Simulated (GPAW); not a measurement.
# Quasiparticle gap of K2S (Fm-3m) in GPAW

Wanted: ground state, empty states, screening and self-energy for K2S (Fm-3m).

Calculated with GPAW 26.7.0; PBE and many-body steps on it, plane waves.

### 1. The structure

The structure is cubic, space group Fm-3m (No. 225). Conventional cell: a = 7.391 Å, b = 7.391 Å, c = 7.391 Å, α = 90.00°, β = 90.00°, γ = 90.00°. K has 4 S at 3.20 Å nearest. S has 8 K at 3.20 Å nearest. Farther neighbours and most contacts between anions are not listed.

The cell and positions come from the Crystallography Open Database and are kept as given unless a step says otherwise.

### 2. Ground state

This step: GPAW 26.7.0; DFT, PBE, plane waves, PAW.

The ground-state density comes first.

run.py

```python
import json
import numpy as np
from gpaw.mpi import world
from ase import Atoms
from gpaw import GPAW, PW, FermiDirac

atoms = Atoms(['K', 'K', 'S'],
    cell=[[0.0000000000, 3.6955000000, 3.6955000000],
      [3.6955000000, 0.0000000000, 3.6955000000],
      [3.6955000000, 3.6955000000, 0.0000000000]],
    scaled_positions=[[0.2500000000, 0.2500000000, 0.2500000000],
      [0.7500000000, 0.7500000000, 0.7500000000],
      [0.0000000000, 0.0000000000, 0.0000000000]],
    pbc=(True, True, True))
calc = GPAW(mode=PW(450),
    xc='PBE',
    kpts={'size': (6, 6, 6), 'gamma': True},
    occupations=FermiDirac(0.001),
    nbands=-7,
    convergence={'density': 1e-6, 'bands': -3},
    maxiter=100,
    txt='gs.txt')
atoms.calc = calc
res = {'energy': atoms.get_potential_energy()}
kpts = calc.get_ibz_k_points()
res['kpts'] = kpts
res['eigenvalues'] = [calc.get_eigenvalues(kpt=k) for k in range(len(kpts))]
res['n_electrons'] = calc.get_number_of_electrons()
calc.write('gs.gpw')

if world.rank == 0:
    with open('result.json', 'w') as f:
        json.dump(res, f, default=lambda x: x.tolist())
```

Command:

```
$ mpirun -n 4 gpaw python run.py
```

Numbers of over 12 decimals in the logs are rounded to 6 here.

The log of the run:

```text
__  _  _
 | _ |_)|_||  |
 |__||  | ||/\| - 26.7.0

Input parameters:
  mode=PW(ecut=450.000000),
  convergence={'density': 1e-06, 'bands': -3},
  kpts=MonkhorstPack(size=(6, 6, 6), gamma=True),
  maxiter=100,
  nbands=-7,
  occupations=Occupations(name='fermi-dirac', width=0.001, fixmagmom=False),
  xc=XC(name='PBE')
  [... matrices ...]
Diagonalizing LCAO Hamiltonian
Converting LCAO to pw mode

                        K

             K

       S

Atoms  # Å, Bohr magnetons
|   | symbol |        x |        y |        z |    initial magnetic moments |
| 0 |      K | 1.847750 | 1.847750 | 1.847750 | ( 0.0000,  0.0000,  0.0000) |
| 1 |      K | 5.543250 | 5.543250 | 5.543250 | ( 0.0000,  0.0000,  0.0000) |
| 2 |      S | 0.000000 | 0.000000 | 0.000000 | ( 0.0000,  0.0000,  0.0000) |

Unit cell  # Å
| periodic |        x |        y |        z |  lengths |    angles |
|      yes | 0.000000 | 3.695500 | 3.695500 | 5.226226 | 60.000000 |
|      yes | 3.695500 | 0.000000 | 3.695500 | 5.226226 | 60.000000 |
|      yes | 3.695500 | 3.695500 | 0.000000 | 5.226226 | 60.000000 |

Number of symmetries: 48
Symmetry operations  # r_c * U_cc + t_c -> r_c
|    | kind |            matrix            |
|  0 |  σ   |  1, 0, 0,  1, 0,-1,  1,-1, 0 |
|  1 |  C2  |  1, 0, 0,  1,-1, 0,  1, 0,-1 |
|  2 |  E   |  1, 0, 0,  0, 1, 0,  0, 0, 1 |
|  3 |  σ   |  1, 0, 0,  0, 0, 1,  0, 1, 0 |
|  4 |  C4  |  1, 0,-1,  1, 0, 0,  1,-1, 0 |
|  5 |  S6  |  1, 0,-1,  1,-1, 0,  1, 0, 0 |
|  6 |  σ   |  1, 0,-1,  0, 1,-1,  0, 0,-1 |
|  7 |  C3  |  1, 0,-1,  0, 0,-1,  0, 1,-1 |
|  8 |  S6  |  1,-1, 0,  1, 0, 0,  1, 0,-1 |
|  9 |  C4  |  1,-1, 0,  1, 0,-1,  1, 0, 0 |
| 10 |  C3  |  1,-1, 0,  0,-1, 1,  0,-1, 0 |
| 11 |  σ   |  1,-1, 0,  0,-1, 0,  0,-1, 1 |
| 12 |  σ   |  0, 1, 0,  1, 0, 0,  0, 0, 1 |
| 13 |  C4  |  0, 1, 0,  0, 1,-1, -1, 1, 0 |
| 14 |  C3  |  0, 1, 0,  0, 0, 1,  1, 0, 0 |
| 15 |  S6  |  0, 1, 0, -1, 1, 0,  0, 1,-1 |
| 16 |  C2  |  0, 1,-1,  1, 0,-1,  0, 0,-1 |
| 17 |  σ   |  0, 1,-1,  0, 1, 0, -1, 1, 0 |
| 18 |  S4  |  0, 1,-1,  0, 0,-1,  1, 0,-1 |
| 19 |  C4  |  0, 1,-1, -1, 1, 0,  0, 1, 0 |
| 20 |  C3  |  0, 0, 1,  1, 0, 0,  0, 1, 0 |
| 21 |  σ   |  0, 0, 1,  0, 1, 0,  1, 0, 0 |
| 22 |  S6  |  0, 0, 1,  0,-1, 1, -1, 0, 1 |
| 23 |  C4  |  0, 0, 1, -1, 0, 1,  0,-1, 1 |
| 24 |  S4  |  0, 0,-1,  1, 0,-1,  0, 1,-1 |
| 25 |  C3  |  0, 0,-1,  0, 1,-1,  1, 0,-1 |
| 26 |  C2  |  0, 0,-1,  0,-1, 0, -1, 0, 0 |
| 27 |  S6  |  0, 0,-1, -1, 0, 0,  0,-1, 0 |
| 28 |  S4  |  0,-1, 1,  1,-1, 0,  0,-1, 0 |
| 29 |  C4  |  0,-1, 1,  0, 0, 1, -1, 0, 1 |
| 30 |  C2  |  0,-1, 1,  0,-1, 0,  1,-1, 0 |
| 31 |  σ   |  0,-1, 1, -1, 0, 1,  0, 0, 1 |
| 32 |  C3  |  0,-1, 0,  1,-1, 0,  0,-1, 1 |
| 33 |  S6  |  0,-1, 0,  0, 0,-1, -1, 0, 0 |
| 34 |  S4  |  0,-1, 0,  0,-1, 1,  1,-1, 0 |
| 35 |  C2  |  0,-1, 0, -1, 0, 0,  0, 0,-1 |
| 36 |  C2  | -1, 1, 0,  0, 1, 0,  0, 1,-1 |
| 37 |  S6  | -1, 1, 0,  0, 1,-1,  0, 1, 0 |
| 38 |  S4  | -1, 1, 0, -1, 0, 1, -1, 0, 0 |
| 39 |  C3  | -1, 1, 0, -1, 0, 0, -1, 0, 1 |
| 40 |  S6  | -1, 0, 1,  0, 0, 1,  0,-1, 1 |
| 41 |  C2  | -1, 0, 1,  0,-1, 1,  0, 0, 1 |
| 42 |  C3  | -1, 0, 1, -1, 1, 0, -1, 0, 0 |
| 43 |  S4  | -1, 0, 1, -1, 0, 0, -1, 1, 0 |
| 44 |  C2  | -1, 0, 0,  0, 0,-1,  0,-1, 0 |
| 45 |  i   | -1, 0, 0,  0,-1, 0,  0, 0,-1 |
| 46 |  σ   | -1, 0, 0, -1, 1, 0, -1, 0, 1 |
| 47 |  C2  | -1, 0, 0, -1, 0, 1, -1, 1, 0 |

BZ-sampling:
  Number of BZ points: 216
  Number of IBZ points: 16

  Monkhorst-Pack size: [6, 6, 6]
  Monkhorst-Pack shift: [0.083333, 0.083333, 0.083333]

K-points  # in reciprocal-cell coordinates
|     |                                coordinates |     weight |
|   0 | (  0.00000000,   0.00000000,   0.00000000) | 0.00462963 |
|   1 | (  0.16666667,   0.16666667,   0.00000000) | 0.02777778 |
|   2 | (  0.16666667,   0.16666667,   0.16666667) | 0.03703704 |
|   3 | (  0.33333333,   0.16666667,   0.16666667) | 0.05555556 |
|   4 | (  0.33333333,   0.33333333,  -0.33333333) | 0.05555556 |
|   5 | (  0.33333333,   0.33333333,   0.00000000) | 0.02777778 |
|   6 | (  0.33333333,   0.33333333,   0.16666667) | 0.11111111 |
|   7 | (  0.33333333,   0.33333333,   0.33333333) | 0.03703704 |
|   8 | (  0.50000000,   0.33333333,  -0.33333333) | 0.11111111 |
|   9 | (  0.50000000,   0.33333333,  -0.16666667) | 0.05555556 |
| ... |                                            |            |
|  15 | (  0.50000000,   0.50000000,   0.50000000) | 0.01851852 |

Plane wave coefficients: 2202
Cutoff: 450.000000 eV

Spin-components: 1 (collinear spins)
Bands:           19
Projectors:      15
Spin-degeneracy: 2
Datatype:        complex128

  Storage: CPU
  Wave functions: 10_374_912 bytes (2_593_728 per core)
  Projectors: 12_013_056 bytes (3_003_264 per core)
  [... matrices ...]
Parallelization:
  kpt:    4
  domain: 1
  band:   1

Density:
  Valence electrons: 24.0
  Components: 1
  Grid points: [27 27 27]
  Charge: 0.0  # |e|

Potential:
  Grid points: [27 27 27]

species:
  K:
    name:    Potassium
    Z:       19.0
    valence: 9
    core:    10
    charge:  0.0  # [|e|]
    compensation charges:
      type: gauss
      rc: 0.35  # [Å]
      lmax: 2
    cutoffs:
      filter: 1.91  # [Å]
      core: 1.27  # [Å]
    projectors
    | kind |    occ | energy [eV] | rcut [Å] |
    |   3s |  2.000 |     -35.338 |    1.122 |
    |   4s |  1.000 |      -2.319 |    1.122 |
    |   3p |  6.000 |     -18.813 |    1.106 |
    |    p |        |       8.398 |    1.106 |
    |    d |        |       0.000 |    0.937 |

    Using partial waves for K as LCAO basis

  S:
    name:    Sulfur
    Z:       16.0
    valence: 6
    core:    10
    charge:  0.0  # [|e|]
    compensation charges:
      type: gauss
      rc: 0.24  # [Å]
      lmax: 2
    cutoffs:
      filter: 1.77  # [Å]
      core: 1.66  # [Å]
    projectors
    | kind |    occ | energy [eV] | rcut [Å] |
    |   3s |  2.000 |     -17.254 |    0.974 |
    |   3p |  4.000 |      -7.008 |    0.979 |
    |    s |        |       9.957 |    0.974 |
    |    p |        |      20.203 |    0.979 |
    |    d |        |       0.000 |    0.900 |

    Using partial waves for S as LCAO basis

Reference energy: -43622.126334  # eV

eigensolver:
  PPCG
  Converge bands: -3
  niter=2

density mixing:
  MSR1-Mixer
  Pratt-step length: 0.05
  Maximum mixing coefficient: 0.75
  Old densities: 10
  SVD Regularization: 0.005
  Good broyden scale: 1.0
  Trust region scale: 1.0
  Backstep threshold: 4.0
  History deletion threshold: 6.0
  Fourier metric: weight=20.0, sigma=0.015

occupation numbers:
  Fermi-Dirac:
    width: 0.0010  # eV

poisson solver:
  ecut: 3600.000000  # eV

xc functional:
  name: PBE with 2 nearest neighbor stencil

Initialization done in: 1.244 s

convergence criteria:
- Maximum integral of absolute [dens]ity change: 1e-06 electrons / valence electron
- Maximum [total energy] change in last 3 cyles: 0.0005 eV / valence electron
- Maximum integral of absolute [eigenst]ate change: 4e-08 eV^2 / valence electron
maximum number of iterations: 100

SCF iterations
|iter     |     time |      energy | eigst |  dens |
|iter:   1|  |  -11.032569 | +1.53 |       |
|iter:   2|  |  -10.737691 | +0.35 | -1.06 |
|iter:   3|  |   -9.742253 | -0.16 | -1.10 |
|iter:   4|  |   -9.725890 | -0.15 | -1.53 |
|iter:   5|  |   -9.728886 | -0.71 | -1.85 |
|iter:   6|  |   -9.729462c| -1.25 | -2.50 |
|iter:   7|  |   -9.729541c| -1.74 | -3.20 |
|iter:   8|  |   -9.729552c| -1.93 | -3.69 |
|iter:   9|  |   -9.729552c| -2.25 | -4.62 |
|iter:  10|  |   -9.729552c| -2.56 | -4.92 |
|iter:  11|  |   -9.729552c| -3.12 | -6.15c|
|iter:  12|  |   -9.729552c| -3.72 | -6.51c|
|iter:  13|  |   -9.729552c| -4.15 | -7.52c|
|iter:  14|  |   -9.729552c| -4.78 | -8.06c|
|iter:  15|  |   -9.729552c| -5.30 | -8.92c|
|iter:  16|  |   -9.729552c| -5.81 | -9.57c|
|iter:  17|  |   -9.729552c| -6.22 |-10.09c|
|iter:  18|  |   -9.729552c| -6.65 |-10.78c|
|iter:  19|  |   -9.729552c| -7.28 |-11.38c|
|iter:  20|  |   -9.729552c| -7.76c|-11.87c|

Converged in 20 steps
SCF loop duration: 9.208 s (0.460 s/step)
Energy contributions relative to reference atoms: (reference = -43622.126334)
  [... matrices ...]
Energy contributions:
  Kinetic:           2.217726
  Coulomb:           0.484174
  Zero:             -1.238317
  External:          0.000000
  Xc:              -11.193136
  Entropy:          -0.000000
  Spinorbit:         0.000000
  ----------------------------
  Free energy:      -9.729552
  Extrapolated:     -9.729552

dipole moment: (-23.677140, -23.677140, -23.677140)  # |e|*Ang

Fermi level: 1.748
Eigenvalues  # (at kpt = [0.000, 0.000, 0.000])
| band index |      eig [eV] | occ [0-2] |
|          0 |       -27.762 |     2.000 |
|        ... |               |           |
|          4 |       -11.388 |     2.000 |
|          5 |       -11.148 |     2.000 |
|          6 |       -11.148 |     2.000 |
|          7 |       -11.148 |     2.000 |
|          8 |        -8.196 |     2.000 |
|          9 |         1.224 |     2.000 |
|         10 |         1.224 |     2.000 |
|         11 |         1.224 |     2.000 |
|         12 |         3.819 |     0.000 |
|         13 |         6.885 |     0.000 |
|         14 |         6.885 |     0.000 |
|         15 |         8.889 |     0.000 |
|         16 |         8.889 |     0.000 |
|         17 |         8.889 |     0.000 |
|         18 |         9.813 |     0.000 |

Gap: 2.399 eV
Transition (v -> c):
  (s=0, k=12, n=11, [0.50, 0.50, 0.00]) -> (s=0, k=0, n=12, [0.00, 0.00, 0.00])
Direct/indirect transitions are different
Direct gap: 2.596 eV
Transition at: (s=0, k=0, n=11, [0.00, 0.00, 0.00])
# Writing to gs.gpw (mode='')
  [... matrices ...]
```

Elapsed: 12 s, on 4 MPI ranks of Arm Neoverse V1, shared host; peak memory 0.67 GiB; 49 s of CPU time.

This step gave:

| Quantity | Value |
| --- | --- |
| total energy | -9.730 eV |
| gap | 2.399 eV |
| k of the valence top | 0.5, 0.5, 0 |
| k of the conduction bottom | 0, 0, 0 |
| least direct gap | 2.596 eV |

The gap is indirect, with the least direct gap 0.20 eV higher.

### 3. Bands along the symmetry lines

The cheap functional maps the bands first; the places of the edges decide which points the dearer methods must see.

run.py

```python
import json
import numpy as np
from gpaw.mpi import world
from gpaw import GPAW

path = [[0.000000, 0.000000, 0.000000],
    [0.062500, 0.000000, 0.062500],
    [0.125000, 0.000000, 0.125000],
    [0.187500, 0.000000, 0.187500],
    [0.250000, 0.000000, 0.250000],
    [0.312500, 0.000000, 0.312500],
    [0.375000, 0.000000, 0.375000],
    [0.437500, 0.000000, 0.437500],
    [0.500000, 0.000000, 0.500000],
    [0.515625, 0.031250, 0.515625],
    [0.531250, 0.062500, 0.531250],
    [0.546875, 0.093750, 0.546875],
    [0.562500, 0.125000, 0.562500],
    [0.578125, 0.156250, 0.578125],
    [0.593750, 0.187500, 0.593750],
    [0.609375, 0.218750, 0.609375],
    [0.625000, 0.250000, 0.625000],
    [0.375000, 0.375000, 0.750000],
    [0.328125, 0.328125, 0.656250],
    [0.281250, 0.281250, 0.562500],
    [0.234375, 0.234375, 0.468750],
    [0.187500, 0.187500, 0.375000],
    [0.140625, 0.140625, 0.281250],
    [0.093750, 0.093750, 0.187500],
    [0.046875, 0.046875, 0.093750],
    [0.000000, 0.000000, 0.000000],
    [0.062500, 0.062500, 0.062500],
    [0.125000, 0.125000, 0.125000],
    [0.187500, 0.187500, 0.187500],
    [0.250000, 0.250000, 0.250000],
    [0.312500, 0.312500, 0.312500],
    [0.375000, 0.375000, 0.375000],
    [0.437500, 0.437500, 0.437500],
    [0.500000, 0.500000, 0.500000],
    [0.500000, 0.468750, 0.531250],
    [0.500000, 0.437500, 0.562500],
    [0.500000, 0.406250, 0.593750],
    [0.500000, 0.375000, 0.625000],
    [0.500000, 0.343750, 0.656250],
    [0.500000, 0.312500, 0.687500],
    [0.500000, 0.281250, 0.718750],
    [0.500000, 0.250000, 0.750000],
    [0.500000, 0.218750, 0.718750],
    [0.500000, 0.187500, 0.687500],
    [0.500000, 0.156250, 0.656250],
    [0.500000, 0.125000, 0.625000],
    [0.500000, 0.093750, 0.593750],
    [0.500000, 0.062500, 0.562500],
    [0.500000, 0.031250, 0.531250],
    [0.500000, 0.000000, 0.500000]]
calc = GPAW('gs.gpw').fixed_density(kpts=path,
    symmetry='off',
    nbands=22,
    convergence={'bands': 18},
    txt='bands.txt')
res = {}
kpts = calc.get_ibz_k_points()
res['kpts'] = kpts
res['eigenvalues'] = [calc.get_eigenvalues(kpt=k) for k in range(len(kpts))]
res['n_electrons'] = calc.get_number_of_electrons()

if world.rank == 0:
    with open('result.json', 'w') as f:
        json.dump(res, f, default=lambda x: x.tolist())
```

Command:

```
$ mpirun -n 4 gpaw python run.py
```

The log of the run:

```text
Diagonalizing LCAO Hamiltonian
Converting LCAO to pw mode
convergence criteria:
- Maximum integral of absolute [eigenst]ate change: 4e-08 eV^2 / valence electron
maximum number of iterations: 100

SCF iterations
|iter     |     time |      energy | eigst |  dens |
|iter:   1|  |             | +1.69 |       |
|iter:   2|  |             | +0.81 |       |
|iter:   3|  |             | +0.21 |       |
[...]
|iter:  23|  |             | -7.03 |       |
|iter:  24|  |             | -7.23 |       |
|iter:  25|  |             | -7.44c|       |
SCF steps: 25
  __  _  _
 | _ |_)|_||  |
 |__||  | ||/\| - 26.7.0

Input parameters:
  mode=PW(ecut=450.000000),
  convergence={'bands': 18},
  gpts=array([27, 27, 27]),
  kpts=KPoints(kpts=array([[0.      , 0.      , 0.      ],
         [0.0625  , 0.      , 0.0625  ],
         [0.125   , 0.      , 0.125   ],
         [0.1875  , 0.      , 0.1875  ],
[...]
[0.515625, 0.03125 , 0.515625],
[...]
[0.546875, 0.09375 , 0.546875],
[...]
[0.578125, 0.15625 , 0.578125],
[...]
[0.609375, 0.21875 , 0.609375],
[...]
[0.328125, 0.328125, 0.65625 ],
[...]
[0.234375, 0.234375, 0.46875 ],
[...]
[0.140625, 0.140625, 0.28125 ],
[...]
[0.046875, 0.046875, 0.09375 ],
[...]
[0.5     , 0.0625  , 0.5625  ],
         [0.5     , 0.03125 , 0.53125 ],
         [0.5     , 0.      , 0.5     ]])),
  maxiter=100,
  nbands=22,
  occupations=Occupations(name='fermi-dirac', width=0.001, fixmagmom=False),
  parallel={},
  symmetry=Symmetry(point_group=False, time_reversal=False),
  xc=XC(name='PBE')
```

Wall time 35 s (4 MPI ranks); peak memory 0.74 GiB; 2.3 min of CPU time.

Numbers from this step:

- gap: 2.399 eV
- k of the valence top: 0.5, 0, 0.5
- k of the conduction bottom: 0, 0, 0
- least direct gap: 2.596 eV

The gap is 2.399 eV, as in the run before at this level.

The electronic bands at the labelled points (eV, zero at the top of the highest filled band):

```
    point  band 9  band 10  band 11  band 12  band 13  band 14  band 15  band 16
        Γ   -9.62    -0.20    -0.20    -0.20     2.40     5.46     5.46     7.47
  halfway   -9.48    -0.59    -0.10    -0.10     3.69     5.01     5.92     6.52
        X   -9.37    -0.75     0.00     0.00     3.51     5.30     6.61     6.62
  halfway   -9.37    -0.69    -0.06     0.00     3.57     5.36     6.50     6.64
        U   -9.37    -0.55    -0.21    -0.02     3.74     5.47     6.32     6.71
jump to K   -9.37    -0.55    -0.21    -0.02     3.74     5.47     6.32     6.71
  halfway   -9.47    -0.51    -0.16    -0.11     3.80     5.40     5.56     6.76
        Γ   -9.62    -0.20    -0.20    -0.20     2.40     5.46     5.46     7.47
  halfway   -9.51    -0.49    -0.13    -0.13     3.45     5.57     5.57     6.48
        L   -9.42    -0.62    -0.07    -0.07     4.73     5.04     5.82     5.82
  halfway   -9.39    -0.50    -0.23    -0.04     4.10     5.48     5.98     6.14
        W   -9.37    -0.38    -0.38    -0.02     3.72     5.78     5.78     6.73
  halfway   -9.37    -0.64    -0.11    -0.01     3.61     5.43     6.28     6.81
        X   -9.37    -0.75     0.00     0.00     3.51     5.30     6.61     6.62
```

The electronic bands as a text plot (rows in eV, shown from -8.0 to 6.7 only):

```
    6.4 |     ++++++++++++++++++            +         +++++  ++++
    5.8 |  ++++++++         +++++           +++++++++++++++++
    5.2 |+++++++++ +++++++++++++++++++++++++    +++++++      ++++
    4.6 |                                       +++++
    4.0 |     +++++      ++++++++            +++     ++++++++
    3.4 |    +     ++++++        ++        ++                ++++
    2.8 | +++                      +++  +++
    2.1 |+                            ++
    1.5 |
    0.9 |
    0.3 |          ******                                    ****
   -0.3 |**********   ******************************************
   -0.9 |       *********                                    ****
   -1.5 |
   -2.2 |
   -2.8 |
   -3.4 |
   -4.0 |
   -4.6 |
   -5.2 |
   -5.8 |
   -6.5 |
   -7.1 |
   -7.7 |
         Γ           X  U|K            Γ         L        W     X
```

### 4. Empty states on the mesh, 4×4×4 mesh, 130 bands

The sums over transitions need many empty states on a uniform mesh; this step solves for them.

run.py

```python
import json
import numpy as np
from gpaw.mpi import world
from gpaw import GPAW

calc = GPAW('gs.gpw').fixed_density(kpts={'size': (4, 4, 4), 'gamma': True},
    nbands=151,
    convergence={'bands': 130},
    txt='nscf.txt')
calc.write('full.gpw', mode='all')
res = {}
kpts = calc.get_ibz_k_points()
res['kpts'] = kpts
res['eigenvalues'] = [calc.get_eigenvalues(kpt=k) for k in range(len(kpts))]
res['n_electrons'] = calc.get_number_of_electrons()

if world.rank == 0:
    with open('result.json', 'w') as f:
        json.dump(res, f, default=lambda x: x.tolist())
```

Command:

```
$ mpirun -n 4 gpaw python run.py
```

The log of the run:

```text
Diagonalizing LCAO Hamiltonian
Converting LCAO to pw mode
convergence criteria:
- Maximum integral of absolute [eigenst]ate change: 4e-08 eV^2 / valence electron
maximum number of iterations: 100

SCF iterations
|iter     |     time |      energy | eigst |  dens |
|iter:   1|  |             | +4.17 |       |
|iter:   2|  |             | +2.93 |       |
|iter:   3|  |             | +1.78 |       |
[...]
|iter:  12|  |             | -6.79 |       |
|iter:  13|  |             | -7.15 |       |
|iter:  14|  |             | -7.82c|       |
SCF steps: 14
  __  _  _
 | _ |_)|_||  |
 |__||  | ||/\| - 26.7.0

Input parameters:
  mode=PW(ecut=450.000000),
  convergence={'bands': 130},
  gpts=array([27, 27, 27]),
  kpts=MonkhorstPack(size=(4, 4, 4), gamma=True),
  maxiter=100,
  nbands=151,
  occupations=Occupations(name='fermi-dirac', width=0.001, fixmagmom=False),
  parallel={},
  xc=XC(name='PBE')
# Writing to full.gpw (mode='all')
  [... matrices ...]

timing:  # [seconds]
  Total: 0.045  # ━━━━━━━━━━━━━━━━━━━━━━━━━━━━━━━━━━━━━━━━━━━━━━━━━━━━━━━━━━━
```

It took 28 s on 4 MPI ranks; peak memory 0.78 GiB.

Numbers from this step:

```yaml
gap: 2.399 eV
k_of_the_valence_top: 0.5, 0.5, 0
k_of_the_conduction_bottom: 0, 0, 0
least_direct_gap: 2.596 eV
k_points_computed: 8
lowest_point_of_the_top_converged_band_above_the_valence_top: 57.6102 eV
```

On this mesh the gap is 2.399 eV.

(Continued in part 2 of 2.)

[Paths, hosts, dates, memory and timing lines, banners, echoed tables and standing remarks are left out of the program output.]

[Logs are printed without paths, hosts, clocks, repeated set-up lines and the standing remarks that a program may print on its own settings, such as how far it seeks lower states.]

[Runs of the session that timed out or met a known fault of the program may be left out.]

[Hosts, paths, dates, database ids (printed as entryN), source tags and the programs' standing remarks are cut or masked in the printed files.]
